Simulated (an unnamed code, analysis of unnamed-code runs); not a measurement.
# Preparing TiAl2O5 (Cmcm) as a host crystal

Aim: the runs on the perfect crystal TiAl2O5 (Cmcm) that a defect calculation needs first.

Calculated with the unnamed code; plane-wave PAW DFT, PBEsol; single point of the host's primitive cell on a dense mesh, in the first sound run; inputs show where later runs differ.

Most raw output is cut from this account.

## Step 1: Starting point

Symmetry: Cmcm, No. 63, orthorhombic system. The conventional cell has a = 3.604 Å, b = 9.360 Å, c = 9.641 Å, α = 90.00°, β = 90.00°, γ = 90.00°. Nearest to Ti lie 6 O at 1.83 to 2.13 Å. Al has 6 O at 1.83 to 2.07 Å nearest. Nearest to O lie 3 Al at 1.86 to 2.00 Å and 1 Ti at 2.13 Å. Nearest to O lie 1 Ti at 1.83 Å and 2 Al at 1.83 to 1.90 Å. O has 2 Ti at 1.95 Å and 2 Al at 2.07 Å nearest. Farther neighbours and most contacts between anions are not listed.

## Step 2: Primitive cell on a dense mesh

A dense mesh gives the host's converged energy, against which the supercell's sampling is tested.

File dense/input.yaml:

```yaml
crystal:
  lattice:
    - [1.8019222107, -4.6802323335, 0.0]
    - [1.8019222107, 4.6802323335, 0.0]
    - [0.0, 0.0, 9.6414942194]
  atoms:
    - { symbol: Ti, position: [0.3151145482, 0.6848854518, 0.25] }
    - { symbol: Ti, position: [0.6848854518, 0.3151145482, 0.75] }
    - { symbol: Al, position: [0.359237497, 0.640762503, 0.9438502109] }
    - { symbol: Al, position: [0.640762503, 0.359237497, 0.0561497891] }
    - { symbol: Al, position: [0.359237497, 0.640762503, 0.5561497891] }
    - { symbol: Al, position: [0.640762503, 0.359237497, 0.4438502109] }
    - { symbol: O, position: [0.1876494134, 0.8123505866, 0.0667433396] }
    - { symbol: O, position: [0.8123505866, 0.1876494134, 0.9332566604] }
    - { symbol: O, position: [0.8123505866, 0.1876494134, 0.5667433396] }
    - { symbol: O, position: [0.1876494134, 0.8123505866, 0.4332566604] }
    - { symbol: O, position: [0.4553213034, 0.5446786966, 0.1176034058] }
    - { symbol: O, position: [0.5446786966, 0.4553213034, 0.8823965942] }
    - { symbol: O, position: [0.7357844029, 0.2642155971, 0.25] }
    - { symbol: O, position: [0.2642155971, 0.7357844029, 0.75] }
    - { symbol: O, position: [0.4553213034, 0.5446786966, 0.3823965942] }
    - { symbol: O, position: [0.5446786966, 0.4553213034, 0.6176034058] }
basis:
  ecutwfc: 420
  xc_grid: 2
hamiltonian:
  xc: pbesol
kpoints:
  mp_grid: { grid: [8, 8, 3] }
scf:
  occupations: { method: fermi_dirac, width: 0.01 }
  max_iter: 80
```

On the command line:

```bash
> dft run input.yaml --threads 4 --pin off --max-ram 7536MiB --backend cpu --events-out ev --progress --plain --runs-dir out
```

The job ended after 5.4 s (4 threads of Intel Xeon Platinum 8488C (Sapphire Rapids), shared host; peak memory 0.8 GiB; 20 s of CPU time).

## Step 3: Self-consistent run

This step: plane-wave PAW DFT, PBEsol; single point of the defect-free supercell, a test of its k-points (unnamed code).

System of this step: TiAl2O5 (Cmcm). The cell holds 96 atoms: 12 Ti, 24 Al and 60 O. Cell: a = 10.812 Å, b = 10.030 Å, c = 9.641 Å, α = 90.0°, β = 90.0°, γ = 111.1°.

File pristine.sampling/input.yaml:

```yaml
crystal:
  lattice:
    - [-10.8115332645, 0.0, 0.0]
    - [3.6038444215, -9.3604646669, 0.0]
    - [0.0, 0.0, 9.6414942194]
  atoms:
    - { symbol: Ti, position: [0.1050381827, 0.3151145482, 0.25] }
    - { symbol: Ti, position: [0.2282951506, 0.1848854518, 0.75] }
    - { symbol: Al, position: [0.1197458323, 0.359237497, 0.9438502109] }
    - { symbol: Al, position: [0.213587501, 0.140762503, 0.0561497891] }
    - { symbol: Al, position: [0.1197458323, 0.359237497, 0.5561497891] }
    - { symbol: Al, position: [0.213587501, 0.140762503, 0.4438502109] }
    - { symbol: O, position: [0.0625498045, 0.1876494134, 0.0667433396] }
    - { symbol: O, position: [0.2707835289, 0.3123505866, 0.9332566604] }
    - { symbol: O, position: [0.2707835289, 0.3123505866, 0.5667433396] }
    - { symbol: O, position: [0.0625498045, 0.1876494134, 0.4332566604] }
    - { symbol: O, position: [0.1517737678, 0.4553213034, 0.1176034058] }
    - { symbol: O, position: [0.1815595655, 0.0446786966, 0.8823965942] }
    - { symbol: O, position: [0.2452614676, 0.2357844028, 0.25] }
    - { symbol: O, position: [0.0880718657, 0.2642155972, 0.75] }
    - { symbol: O, position: [0.1517737678, 0.4553213034, 0.3823965942] }
    - { symbol: O, position: [0.1815595655, 0.0446786966, 0.6176034058] }
    - { symbol: Ti, position: [0.1050381827, 0.8151145482, 0.25] }
    - { symbol: Ti, position: [0.2282951506, 0.6848854518, 0.75] }
    - { symbol: Al, position: [0.1197458323, 0.859237497, 0.9438502109] }
    - { symbol: Al, position: [0.213587501, 0.640762503, 0.0561497891] }
    - { symbol: Al, position: [0.1197458323, 0.859237497, 0.5561497891] }
    - { symbol: Al, position: [0.213587501, 0.640762503, 0.4438502109] }
    - { symbol: O, position: [0.0625498045, 0.6876494134, 0.0667433396] }
    - { symbol: O, position: [0.2707835289, 0.8123505866, 0.9332566604] }
    - { symbol: O, position: [0.2707835289, 0.8123505866, 0.5667433396] }
    - { symbol: O, position: [0.0625498045, 0.6876494134, 0.4332566604] }
    - { symbol: O, position: [0.1517737678, 0.9553213034, 0.1176034058] }
    - { symbol: O, position: [0.1815595655, 0.5446786966, 0.8823965942] }
    - { symbol: O, position: [0.2452614676, 0.7357844028, 0.25] }
    - { symbol: O, position: [0.0880718657, 0.7642155972, 0.75] }
[... 60 atom lines left out ...]
    - { symbol: O, position: [0.8184404345, 0.9553213034, 0.1176034058] }
    - { symbol: O, position: [0.8482262322, 0.5446786966, 0.8823965942] }
    - { symbol: O, position: [0.9119281343, 0.7357844028, 0.25] }
    - { symbol: O, position: [0.7547385324, 0.7642155972, 0.75] }
    - { symbol: O, position: [0.8184404345, 0.9553213034, 0.3823965942] }
    - { symbol: O, position: [0.8482262322, 0.5446786966, 0.6176034058] }
basis:
  ecutwfc: 420
  xc_grid: 2
hamiltonian:
  xc: pbesol
kpoints:
  mp_grid: { grid: [1, 1, 1] }
scf:
  occupations: { method: fermi_dirac, width: 0.01 }
  max_iter: 80
```

Run time: 7.1 s. Hardware: 4 threads; peak memory 1.4 GiB.

Numbers from this step:

```yaml
energy_over_dense_mesh: 0.001058 eV/atom
```

## Step 4: Defect free supercell relaxed from its symmetric sites

This cell, the one that will hold the defects, is built from the relaxed host. Its coarser k-points can move the atoms a little, so it is relaxed from the symmetric sites, as the reference for the test of stability.

This step: plane-wave PAW DFT, PBEsol; relaxation of the defect-free supercell from its symmetric sites (unnamed code).

pristine.symmetric/input.yaml, as its differences from pristine.sampling/input.yaml of step 3:

```diff
@@ -53 +53,12 @@
   max_iter: 80
+output:
+  forces: true
+relax:
+  f_tol: 0.01
+  max_steps: 60
+  escape_saddle: false
+checkpoint:
+  write: "../pristine.symmetric.run"
+  compress: false
+  write_wavefunctions: false
+  write_every: 100000
```

Elapsed: 21 s, on 4 threads; peak memory 1.4 GiB.

No atom moved by 0.005 Å in the relaxation.

## Step 5: Defect free supercell relaxed from displaced atoms

This step: plane-wave PAW DFT, PBEsol; relaxation of the defect-free supercell from random displacements, a test of the host's stability (unnamed code).

pristine.rattled/input.yaml, as its differences from pristine.symmetric/input.yaml of step 4:

```diff
@@ -57,6 +57,6 @@
   f_tol: 0.01
-  max_steps: 60
-  escape_saddle: false
+  max_steps: 120
+  random_displacement: { amplitude: 0.08, seed: 57 }
 checkpoint:
-  write: "../pristine.symmetric.run"
+  write: "../pristine.rattled.run"
   compress: false
```

It took 38 s on 4 threads; peak memory 1.4 GiB.

The steps of the relaxation:

| step | energy less that of the first step (eV) | largest force component (eV/Å) |
| --- | --- | --- |
| 1 | 0.0000 | 3.7205 |
| 2 | -3.6357 | 1.9629 |
| 3 | -5.5442 | 0.0900 |
| 4 | -5.5554 | 0.0073 |
| 5 | -5.5554 | 0.0073 |

The relaxation ends 58 meV an atom lower than the displaced start, with a largest force component of 0.0073 eV/Å.

## Step 6: What came out

```yaml
supercell_relaxed_in_its_symmetry_less_the_displaced_and_relaxed_one: 0.000 eV
energy_an_atom_at_the_zone_centre_alone_less_that_on_the_dense_mesh: 0.001 eV
```

Step 5: The energy fell by 5.555 eV from the randomly displaced start; the atoms end within 0.005 Å of the sites as typed, once the mean shift is taken out. The displaced cell ends within 0.01 eV of the symmetric one relaxed in its symmetry, so no lower structure shows in this supercell. All at zero temperature.

[Logs are printed without paths, hosts, clocks, repeated set-up lines and the standing remarks that a program may print on its own settings, such as how far it seeks lower states.]

[Hosts, paths, dates, database ids (printed as entryN), source tags and the programs' standing remarks are cut or masked in the printed files.]

[Runs of the host that timed out are not shown.]

[For some hosts the program warned that the k-mesh of the response run may be too coarse for force constants and the static dielectric constant; such warnings are not always shown.]
